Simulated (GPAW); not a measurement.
# C K ELNES/XANES of Ta vacancy in TaC from DFT, part 2 of 2

Aim: near-edge spectra at the defect, next to it and farther off in Ta vacancy in TaC.

GPAW 26.7.0; X-ray absorption from dipole matrix elements to empty bands, plane-wave PAW PBE.

So far. Step 3 (Ground state of the crystal): The mesh shows no gap, so the system is treated as a metal and the core electron is put at the Fermi level (neutral cell).

The database entry behind the starting cell differs from later determinations by our own check (0.1 to 0.3 % short, probably kX units), so it need not match the best structure at ambient conditions.

**5. Spectrum with XCH, C atom 12**

The holes are 6.3 Å apart. In GPAW the data set carries the hole's charge, so charge=0 means a charged cell and charge=-1 a neutral one. The excited electron is kept in the cell, where it fills the lowest empty states and screens the hole. After the field has converged, empty bands are computed with the density fixed and the dipole matrix elements are summed.

The absorber has 1 Ta at 2.20 Å and 4 Ta at 2.22 Å (square pyramidal).

File xas.py:

```python
import numpy as np
from ase import Atoms
from ase.parallel import parprint, paropen
from gpaw import GPAW, PW, FermiDirac, Mixer, MixerDif, setup_paths
from gpaw.test import gen
setup_paths.insert(0, '.')
gen('C', name='fch1s', xcname='PBE', corehole=(1, 0, 1), write_xml=True)
from gpaw.mpi import world
world.barrier()

atoms = Atoms('Ta7C8',
    cell=[[0, 4.446, 4.446],
     [4.446, 0, 4.446],
     [4.446, 4.446, 0]],
    scaled_positions=[[0, 0, 0.5],
     [0, 0.5, 0],
     [0.5, 0, 0],
     [0, 0.5, 0.5],
     [0.5, 0, 0.5],
     [0.5, 0.5, 0],
     [0.5, 0.5, 0.5],
     [0.25, 0.25, 0.25],
     [0.2527354, 0.2527354, 0.7472646],
     [0.2527354, 0.7472646, 0.2527354],
     [0.7472646, 0.2527354, 0.2527354],
     [0.2527354, 0.7472646, 0.7472646],
     [0.7472646, 0.2527354, 0.7472646],
     [0.7472646, 0.7472646, 0.2527354],
     [0.75, 0.75, 0.75]],
    magmoms=[0.0, 0.0, 0.0, 0.0, 0.0, 0.0, 0.0, 0.0, 0.0, 0.0, 0.3, 0.3, 0.0, 0.3, 0.0],
    pbc=True)
atoms.calc = calc = GPAW(legacy_gpaw=True, mode=PW(400, force_complex_dtype=True), xc='PBE', setups={11: 'fch1s'},
    kpts={'size': (3, 3, 3), 'gamma': True}, occupations=FermiDirac(0.1),
    charge=-1, mixer=MixerDif(0.05, 8, 50), maxiter=150,
    convergence={'density': 0.0001, 'eigenstates': 1e-6}, txt='scf.txt')
energy = atoms.get_potential_energy() + calc.get_reference_energy()
ef = calc.get_fermi_level()
out = dict(energy=energy, fermi=ef, forces=atoms.get_forces().tolist(), magmoms=atoms.get_magnetic_moments().tolist())
parprint(f'all-electron energy {energy:.4f} eV, Fermi level {ef:.4f} eV')
ev = np.array([[calc.get_eigenvalues(k, s) for k in range(len(calc.get_ibz_k_points()))] for s in range(calc.get_number_of_spins())])
out['homo'], out['lumo'], out['counts'] = ev[ev < ef].max(), ev[ev > ef].min(), sorted(set((ev < ef).sum((0, 2)).tolist()))
out['filled'] = (ev[:, 0] < ef).sum(1).tolist()

from ase.units import Ha
from gpaw.xas import dipole_matrix_elements
nb = int(calc.get_number_of_electrons() / 2) + 119
top, nb = nb, nb + 8 + nb // 12
nscf = calc.fixed_density(kpts={'size': (4, 4, 4), 'gamma': True}, nbands=nb,
    convergence={'bands': top, 'eigenstates': 5e-3}, maxiter=60, txt='nscf.txt')
cell = atoms.cell.array
ops = [cell.T @ U.T @ np.linalg.inv(cell.T) for U in nscf.wfs.kd.symmetry.op_scc]
E = np.arange(-6, 28, 0.1)
fwhm = np.interp(E, [4, 25], [0.9, 3.5])
Y, X, zero, highest = 0, 0, 1e9, 1e9
for spin in range(nscf.get_number_of_spins()):
    wfs = nscf.wfs
    mine = wfs.bd.get_slice()  # this rank's bands
    A = dipole_matrix_elements(wfs.setups[11])
    eps = np.zeros((wfs.kd.nibzkpts, nb))
    d = np.zeros((3, A.shape[1], wfs.kd.nibzkpts, nb), complex)
    for kpt in wfs.kpt_u:
        if kpt.s == spin and 11 in kpt.P_ani:
            eps[kpt.k, mine] = kpt.eps_n * Ha
            d[:, :, kpt.k, mine] = (kpt.weight * wfs.nspins / 2) ** 0.5 * np.inner(A, kpt.P_ani[11])
    world.sum(eps)
    world.sum(d)
    T = np.einsum('amkn,bmkn->abkn', d, d.conj()).real
    T = sum(np.einsum('ai,ijkn,bj->abkn', R, T, R) for R in ops) / len(ops)
    empty = eps > ef
    zero, highest = min(zero, eps[empty].min()), min(highest, eps[:, top - 1].min())
    lines = [(eps, T, empty)] if spin == 0 else lines + [(eps, T, empty)]
for eps, T, empty in lines:
    f = np.einsum('aakn->akn', T).reshape(3, -1)
    x = eps.ravel() - zero
    w = np.interp(x, E, fwhm) / 2.35482
    g = np.exp(-0.5 * ((E[:, None] - x) / w) ** 2) / (w * (2 * np.pi) ** 0.5)
    Y = Y + (f * empty.ravel()) @ g.T
    X = X + (f * ~empty.ravel()) @ g.T
out.update(E=E.round(2).tolist(), xas=Y.tolist(), xes=X.tolist(), zero=zero, valid=highest - zero, nk=len(eps), nb=nb)
for i in range(0, len(E), 10):
    parprint(f'{E[i]:7.2f}', *(f'{v:10.3e}' for v in Y[:, i]))
import json
with paropen('out.json', 'w') as f:
    json.dump(out, f)
```

Launch:

```
$ OMP_NUM_THREADS=1 mpirun -n 4 gpaw python xas.py
```

Numbers of over 12 decimals in the logs are rounded to 6 here.

The program printed:

```text
Input parameters:
  charge: -1
  convergence: {density: 0.0001,
                eigenstates: 1e-06}
  kpts: {gamma: True,
         size: (3, 3, 3)}
  maxiter: 150
  mixer: {backend: pulay,
          beta: 0.05,
          method: difference,
          nmaxold: 8,
          weight: 50}
  mode: {ecut: 400.0,
         force_complex_dtype: True,
         name: pw}
  occupations: {fixmagmom: False,
                name: fermi-dirac,
                width: 0.1}
  setups: {11: fch1s}
  xc: PBE

Initialize ...

[... PAW data sets ...]

Reference energy: -2977123.742849  # eV

Spin-polarized calculation.
Initial magnetic moment: 0.900000

[... convergence settings ...]
Symmetries present (total): 2
  [... symmetry matrices ...]

27 k-points: 3 x 3 x 3 Monkhorst-Pack grid
10 k-points in the irreducible part of the Brillouin zone
       k-points in crystal coordinates                weights
   0:     0.00000000    0.00000000    0.00000000          1/27
   1:     0.00000000    0.33333333    0.33333333          2/27
   2:     0.33333333   -0.33333333   -0.33333333          4/27
   3:     0.33333333   -0.33333333    0.33333333          2/27
   4:     0.33333333    0.00000000   -0.33333333          2/27
   5:     0.33333333    0.00000000    0.00000000          4/27
   6:     0.33333333    0.00000000    0.33333333          2/27
   7:     0.33333333    0.33333333   -0.33333333          4/27
   8:     0.33333333    0.33333333    0.00000000          2/27
   9:     0.33333333    0.33333333    0.33333333          4/27

Wave functions: Plane wave expansion
  Cutoff energy: 400.000 eV
  Number of coefficients (min, max): 3143, 3210
  Pulay-stress correction: 0.000000 eV/Ang^3 (de/decut=0.000000)
  Using FFTW library
  Wavefunction extrapolation:
    Improved wavefunction reuse through dual PAW basis

Occupation numbers: Fermi-Dirac:
  width: 0.1000  # eV

Eigensolver
   Davidson(niter=2)

Densities:
  Coarse grid: 30*30*30 grid
  Fine grid: 60*60*60 grid
  Total Charge: 0.000000

Density mixing:
  Method: difference
  Backend: pulay
  Linear mixing parameter: 0.05
  old densities: 8
  Width of damping distribution: 1.1
  Damping of long wavelength oscillations: 50

[... Hamiltonian set-up ...]
Number of atoms: 15
Number of atomic orbitals: 123
Number of bands in calculation: 79
Number of valence electrons: 124
Bands to converge: occupied

... initialized

Initializing position-dependent things.

Density initialized from atomic densities
Creating initial wave functions:
  79 bands from LCAO basis set

                            C
                     C
                      C

                C    Ta   C
              Ta   C

                Ta   C
         Ta   C    Ta

             Ta
              Ta

Atomic positions and initial magnetic moments

Positions:
   0 Ta     2.223000    2.223000    0.000000    ( 0.0000,  0.0000,  0.0000)
   1 Ta     2.223000    0.000000    2.223000    ( 0.0000,  0.0000,  0.0000)
   2 Ta     0.000000    2.223000    2.223000    ( 0.0000,  0.0000,  0.0000)
   3 Ta     4.446000    2.223000    2.223000    ( 0.0000,  0.0000,  0.0000)
   4 Ta     2.223000    4.446000    2.223000    ( 0.0000,  0.0000,  0.0000)
   5 Ta     2.223000    2.223000    4.446000    ( 0.0000,  0.0000,  0.0000)
   6 Ta     4.446000    4.446000    4.446000    ( 0.0000,  0.0000,  0.0000)
[...]
12 C      4.446000    6.644677    4.446000    ( 0.0000,  0.0000,  0.0000)
  13 C      4.446000    4.446000    6.644677    ( 0.0000,  0.0000,  0.3000)
  14 C      6.669000    6.669000    6.669000    ( 0.0000,  0.0000,  0.0000)

Unit cell:
           periodic     x           y           z      points  spacing
  1. axis:    yes    0.000000    4.446000    4.446000    30     0.1711
  2. axis:    yes    4.446000    0.000000    4.446000    30     0.1711
  3. axis:    yes    4.446000    4.446000    0.000000    30     0.1711

[...]
iter:  14  -170.175192c  -4.20  -3.39    -0.0726
iter:  15  -170.174615c  -4.61  -3.30    -0.0727
iter:  16  -170.174559c  -5.41  -3.71    -0.0728
iter:  17  -170.174595c  -5.45  -3.85    -0.0729
iter:  18  -170.174565c  -5.90  -3.96    -0.0729
iter:  19  -170.174571c  -6.62c -4.25c   -0.0728

Converged after 19 iterations.

Dipole moment: (0.043642, -0.000000, -0.000005) |e|*Ang

Total magnetic moment: (0.000000, 0.000000, -0.072804)
Local magnetic moments:
   0 Ta ( 0.000000,  0.000000,  0.021704)
   1 Ta ( 0.000000,  0.000000,  0.021700)
   2 Ta ( 0.000000,  0.000000,  0.000735)
   3 Ta ( 0.000000,  0.000000,  0.000735)
   4 Ta ( 0.000000,  0.000000,  0.021702)
   5 Ta ( 0.000000,  0.000000,  0.021704)
   6 Ta ( 0.000000,  0.000000,  0.025121)
   7 C  ( 0.000000,  0.000000, -0.000263)
   8 C  ( 0.000000,  0.000000, -0.000923)
   9 C  ( 0.000000,  0.000000, -0.000922)
  10 C  ( 0.000000,  0.000000, -0.002771)
  11 C  ( 0.000000,  0.000000, -0.192316)
  12 C  ( 0.000000,  0.000000, -0.000922)
  13 C  ( 0.000000,  0.000000, -0.000919)
  14 C  ( 0.000000,  0.000000, -0.000263)

Energy contributions relative to reference atoms: (reference = -2977123.742849)

Kinetic:       +127.283128
Potential:     -145.802541
External:        +0.000000
XC:            -150.590682
Entropy (-ST):   -0.084389
Local:           -1.022282
SIC:             +0.000000
--------------------------
Free energy:   -170.216766
Extrapolated:  -170.174571

Spin contamination: 0.481144 electrons
Showing only first 2 kpts
                      Up                     Down
 Kpt  Band  Eigenvalues  Occupancy  Eigenvalues  Occupancy
  0    60     11.93335    0.83245     11.95123    0.80601
  0    61     11.93335    0.83245     11.95123    0.80600
  0    62     11.99525    0.72793     11.98720    0.74357
  0    63     12.11640    0.44339     12.00525    0.70767

  1    60     10.73081    1.00000     10.73746    1.00000
  1    61     11.30282    0.99963     11.31012    0.99960
  1    62     12.84979    0.00052     12.82497    0.00067
  1    63     12.84980    0.00052     12.82497    0.00067

Fermi level: 12.09366

No gap
No difference between direct/indirect transitions

Forces in eV/Ang:
  0 Ta    0.19664   -0.61040   -0.00000
  1 Ta    0.19664    0.00000   -0.61036
  2 Ta   -0.01263   -0.00001    0.00000
  3 Ta   -0.01263    0.00001    0.00000
  4 Ta    0.19657    0.00000    0.61043
  5 Ta    0.19664    0.61040   -0.00000
  6 Ta   -0.34168    0.00000   -0.00000
[...]
12 C     0.03639   -0.05953    0.00000
 13 C     0.03630    0.00000   -0.05945
 14 C     0.05811   -0.00000   -0.00000
Scalar-relativistic atomic PBE calculation for C (Carbon, Z=6)
Core hole in 1s state (1s occupation: 1.0)
300 radial gridpoints.
|------------------------------------------------|
|------------------------------------------------|
[... the atom generator's iteration count ...]

Energy contributions:
-------------------------
Kinetic:      +26.485384
XC:            -3.485579
Potential:    -49.578981
-------------------------
Total:        -26.579177

state      eigenvalue         ekin         rmax
-----------------------------------------------
1s^1.0 :   -12.360196    17.354082        0.168
2s^2.0 :    -1.099219     2.380344        1.061
2p^2.0 :    -0.784094     2.185307        0.924
-----------------------------------------------
(units: Bohr and Hartree)

Generating PAW setup
Kinetic energy of the core from tauc = 17.362309
Cutoffs:
rc(s)=1.200
rc(p)=1.200
rc(d)=1.200
rc(vbar)=1.080
rc(comp)=1.200
rc(nct)=1.200

Kinetic energy of the core states: 17.354082
Charge: 1.0
Core electrons: 1.0
Valence electrons: 4.0
Pseudo-core charge: 0.009353
Shape function alpha=6.944
Pseudo-electron charge 3.959458
state    eigenvalue         norm
--------------------------------
2s(2) :    -1.099219     1.082315
*s    :    -0.099219
2p(2) :    -0.784094     0.892738
*p    :     0.215906
*d    :     0.000000
--------------------------------

Diagonalizing with gridspacing h=0.050

state   all-electron     PAW
-------------------------------
2s:      -1.099219    -1.100079
2p:      -0.784094    -0.785584
*d:                   -0.070724
*f:                   -0.014625
-------------------------------
all-electron energy -2977293.9174 eV, Fermi level 12.0937 eV
  -6.00  8.207e-59  1.085e-59  1.085e-59
  -5.00  2.015e-42  2.982e-43  2.982e-43
  -4.00  5.363e-29  9.246e-30  9.246e-30
  -3.00  1.561e-18  3.294e-19  3.294e-19
  -2.00  5.062e-11  1.395e-11  1.395e-11
  -1.00  1.980e-06  8.250e-07  8.250e-07
  -0.00  1.719e-04  1.603e-04  1.603e-04
[...]
25.00  2.456e-04  2.178e-04  2.178e-04
  26.00  3.153e-04  2.694e-04  2.694e-04
  27.00  3.702e-04  3.176e-04  3.176e-04
```

Wall time 1.9 min (4 MPI ranks of Intel Xeon 6975P-C (Granite Rapids), shared host); peak memory 0.68 GiB; 7.6 min of CPU time.

The C K spectrum, C atom 12, excited-electron core hole (neutral cell) (energy from the lowest empty level; intensity scaled to a mean of 1 over the first 20 eV):

```csv
E (eV),isotropic,ε ∥ x,ε ∥ y
-2.0,0.00,0.00,0.00
-1.5,0.00,0.00,0.00
-1.0,0.00,0.00,0.00
-0.5,0.06,0.08,0.05
0.0,0.36,0.38,0.35
0.5,0.79,0.67,0.85
1.0,0.77,0.69,0.81
1.5,1.01,1.24,0.90
2.0,1.58,2.44,1.14
2.5,1.70,2.90,1.11
3.0,1.86,2.58,1.50
3.5,1.60,1.51,1.64
4.0,0.99,0.65,1.17
4.5,0.58,0.31,0.71
5.0,0.61,0.34,0.75
5.5,0.79,0.59,0.89
6.0,0.86,0.79,0.89
6.5,0.81,0.86,0.79
7.0,0.88,0.93,0.86
7.5,1.17,1.08,1.22
8.0,1.52,1.19,1.68
8.5,1.63,1.08,1.90
9.0,1.61,0.96,1.94
9.5,1.70,1.02,2.04
10.0,1.71,1.11,2.02
10.5,1.55,1.11,1.77
11.0,1.37,1.13,1.49
11.5,1.35,1.28,1.38
12.0,1.46,1.49,1.44
12.5,1.51,1.55,1.48
13.0,1.36,1.36,1.36
13.5,1.09,1.07,1.11
14.0,0.84,0.87,0.83
14.5,0.67,0.77,0.62
15.0,0.56,0.71,0.48
15.5,0.49,0.65,0.41
16.0,0.46,0.61,0.38
16.5,0.45,0.59,0.37
17.0,0.44,0.58,0.37
17.5,0.42,0.56,0.35
18.0,0.39,0.50,0.33
18.5,0.35,0.44,0.31
19.0,0.31,0.37,0.28
19.5,0.29,0.33,0.26
20.0,0.27,0.30,0.25
20.5,0.26,0.29,0.25
21.0,0.27,0.28,0.26
21.5,0.27,0.28,0.27
22.0,0.28,0.28,0.29
22.5,0.29,0.28,0.30
23.0,0.31,0.30,0.31
23.5,0.33,0.33,0.33
24.0,0.38,0.39,0.37
24.5,0.43,0.46,0.42
25.0,0.50,0.54,0.48
25.5,0.56,0.62,0.53
26.0,0.62,0.69,0.59
26.5,0.68,0.75,0.64
27.0,0.73,0.81,0.69
27.5,0.79,0.86,0.76
```

Main maxima below 24 eV (height): 0.7 eV (0.83), 3.0 eV (1.86), 5.9 eV (0.86), 9.8 eV (1.73) and 12.4 eV (1.51). A K edge sees empty p states; the first features are C p mixed into the empty d states of the Ta neighbours, and the broad ones above probably into the cations' higher empty bands.

The total-energy difference is 281.51 eV. The functional leaves an error of a few eV in such absolute values.

**6. Spectrum with XCH, C atom 15**

The holes are 6.3 Å apart. The excited electron is kept in the cell, where it fills the lowest empty states and screens the hole. After the field has converged, empty bands are computed with the density fixed and the dipole matrix elements are summed.

The absorber has 6 Ta at 2.22 Å (octahedral).

Changes to xas.py since step 5:

```diff
@@ -31,3 +31,3 @@
     pbc=True)
-atoms.calc = calc = GPAW(legacy_gpaw=True, mode=PW(400, force_complex_dtype=True), xc='PBE', setups={11: 'fch1s'},
+atoms.calc = calc = GPAW(legacy_gpaw=True, mode=PW(400, force_complex_dtype=True), xc='PBE', setups={14: 'fch1s'},
     kpts={'size': (3, 3, 3), 'gamma': True}, occupations=FermiDirac(0.1),
@@ -57,3 +57,3 @@
     mine = wfs.bd.get_slice()  # this rank's bands
-    A = dipole_matrix_elements(wfs.setups[11])
+    A = dipole_matrix_elements(wfs.setups[14])
     eps = np.zeros((wfs.kd.nibzkpts, nb))
@@ -61,5 +61,5 @@
     for kpt in wfs.kpt_u:
-        if kpt.s == spin and 11 in kpt.P_ani:
+        if kpt.s == spin and 14 in kpt.P_ani:
             eps[kpt.k, mine] = kpt.eps_n * Ha
-            d[:, :, kpt.k, mine] = (kpt.weight * wfs.nspins / 2) ** 0.5 * np.inner(A, kpt.P_ani[11])
+            d[:, :, kpt.k, mine] = (kpt.weight * wfs.nspins / 2) ** 0.5 * np.inner(A, kpt.P_ani[14])
     world.sum(eps)
```

The program printed:

```text
Input parameters:
  charge: -1
  convergence: {density: 0.0001,
                eigenstates: 1e-06}
  kpts: {gamma: True,
         size: (3, 3, 3)}
  maxiter: 150
  mixer: {backend: pulay,
          beta: 0.05,
          method: difference,
          nmaxold: 8,
          weight: 50}
  mode: {ecut: 400.0,
         force_complex_dtype: True,
         name: pw}
  occupations: {fixmagmom: False,
[...]
2s:      -1.099219    -1.100079
2p:      -0.784094    -0.785584
*d:                   -0.070724
*f:                   -0.014625
-------------------------------
all-electron energy -2977293.2245 eV, Fermi level 12.2417 eV
  -6.00  2.287e-59  2.287e-59  2.287e-59
  -5.00  5.871e-43  5.871e-43  5.871e-43
  -4.00  1.694e-29  1.694e-29  1.694e-29
  -3.00  5.576e-19  5.576e-19  5.576e-19
[...]
26.00  2.859e-04  2.859e-04  2.859e-04
  27.00  3.599e-04  3.599e-04  3.599e-04
[key lines of the parts left out:]
Converged after 24 iterations.
Dipole moment: (0.128961, 0.128961, 0.128958) |e|*Ang
Free energy:   -169.526743
Fermi level: 12.24172
```

It took 2 min on 4 MPI ranks; peak memory 0.69 GiB.

The C K spectrum, C atom 15, excited-electron core hole (neutral cell) (energy from the lowest empty level; intensity scaled to a mean of 1 over the first 20 eV):

```csv
E (eV),intensity
-2.0,0.00
-1.0,0.00
0.0,0.42
1.0,0.97
2.0,1.46
3.0,1.99
4.0,1.12
5.0,0.69
6.0,0.62
7.0,1.05
8.0,1.86
9.0,1.96
10.0,1.62
11.0,1.17
12.0,1.28
13.0,1.06
14.0,0.66
15.0,0.46
16.0,0.42
17.0,0.42
18.0,0.36
19.0,0.30
20.0,0.30
21.0,0.31
22.0,0.28
23.0,0.27
24.0,0.32
25.0,0.45
26.0,0.62
27.0,0.78
```

Main maxima below 24 eV (height): 0.7 eV (1.05), 3.1 eV (2.02), 9.1 eV (1.96) and 12.1 eV (1.28). 

The total-energy difference is 282.20 eV.

**7. The sites side by side**

| atom | surroundings | onset shift (eV) | energy of the highest intensity below 16 eV |
| --- | --- | --- | --- |
| 12 | 1 Ta at 2.20 Å and 4 Ta at 2.22 Å (square pyramidal) | +0.00 | 3.0 |
| 15 | 6 Ta at 2.22 Å (octahedral) | +0.69 | 3.1 |

On one energy scale, from the first site's zero:

```
E (eV)  atom 12  atom 15
  -2.0     0.00     0.00
  -1.0     0.00     0.00
   0.0     0.36     0.02
   1.0     0.77     0.81
   2.0     1.58     1.05
   3.0     1.86     1.45
   4.0     0.99     1.94
   5.0     0.61     0.87
   6.0     0.86     0.68
   7.0     0.88     0.66
   8.0     1.52     1.30
   9.0     1.61     1.94
  10.0     1.71     1.94
  11.0     1.37     1.41
  12.0     1.46     1.18
  13.0     1.36     1.27
  14.0     0.84     0.93
  15.0     0.56     0.58
  16.0     0.46     0.44
  17.0     0.44     0.42
  18.0     0.39     0.41
  19.0     0.31     0.33
  20.0     0.27     0.30
  21.0     0.27     0.31
  22.0     0.28     0.30
  23.0     0.31     0.27
  24.0     0.38     0.27
  25.0     0.50     0.35
  26.0     0.62     0.50
  27.0     0.73     0.67
```

**8. What came out**

```json
{"absorber and edge": "C K, atom 12 of the ground-state input (counted from 1)", "surroundings": "1 Ta at 2.20 Å and 4 Ta at 2.22 Å (square pyramidal)", "highest intensity below 16 eV": "3.0 eV above the zero, height 1.86", "photon energy of the zero (spin-polarised hole, raw)": "281.5 eV (uncertain by a few eV)"}
```

The C K edge of atom 12, with 1 Ta at 2.20 Å and 4 Ta at 2.22 Å (square pyramidal), has its highest intensity of the first 16 eV at 3.0 eV above the zero, near 285 eV in photon energy (uncertain by a few eV), 1.9 times the mean level of the first 20 eV (Gaussian full width 0.9 eV up to 4 eV, rising linearly to 3.5 eV at 25 eV). The C K spectra of the 2 sites differ in shape by up to 16 % r.m.s. after the best shift, and their zeros spread over 0.69 eV. Atom 12 is next to the vacancy, atom 15 farther off. At the C K edge of atom 12 polarisation matters most near 2.5 eV, where the curves differ by 1.8 on this scale. The hole lies in one spin channel, while the script sums the empty states of both and takes the lower zero; where the two channels are split, this blurs and shifts the curve. The starting moments shrank to 0.00 μB or less, so this is hardly a magnetic state. In so small a cell the defects form an ordered array, and no site is far from one. The holes are only 6.3 Å apart, so the shape is probably not converged with cell size; no larger cell was run here. The mesh is coarse (0.31 Å⁻¹ between points), so small maxima may be mesh ripples.

[Banner, clock and machine lines of the logs are left out without a mark of their own.]

[Logs are printed without paths, hosts, clocks, repeated set-up lines and the standing remarks that a program may print on its own settings, such as how far it seeks lower states.]

[Hosts, paths, dates, database ids (printed as entryN), source tags and the programs' standing remarks are cut or masked in the printed files.]

[Lists of maxima count a maximum above −3 eV only where it reaches 4 % of the highest in the window and stands out from its surroundings by 2 % of it (1.5 % where it reaches 55 %); shoulders and weaker maxima are passed over, and of the rest the first, up to two pre-edge ones and the few strongest are named.]
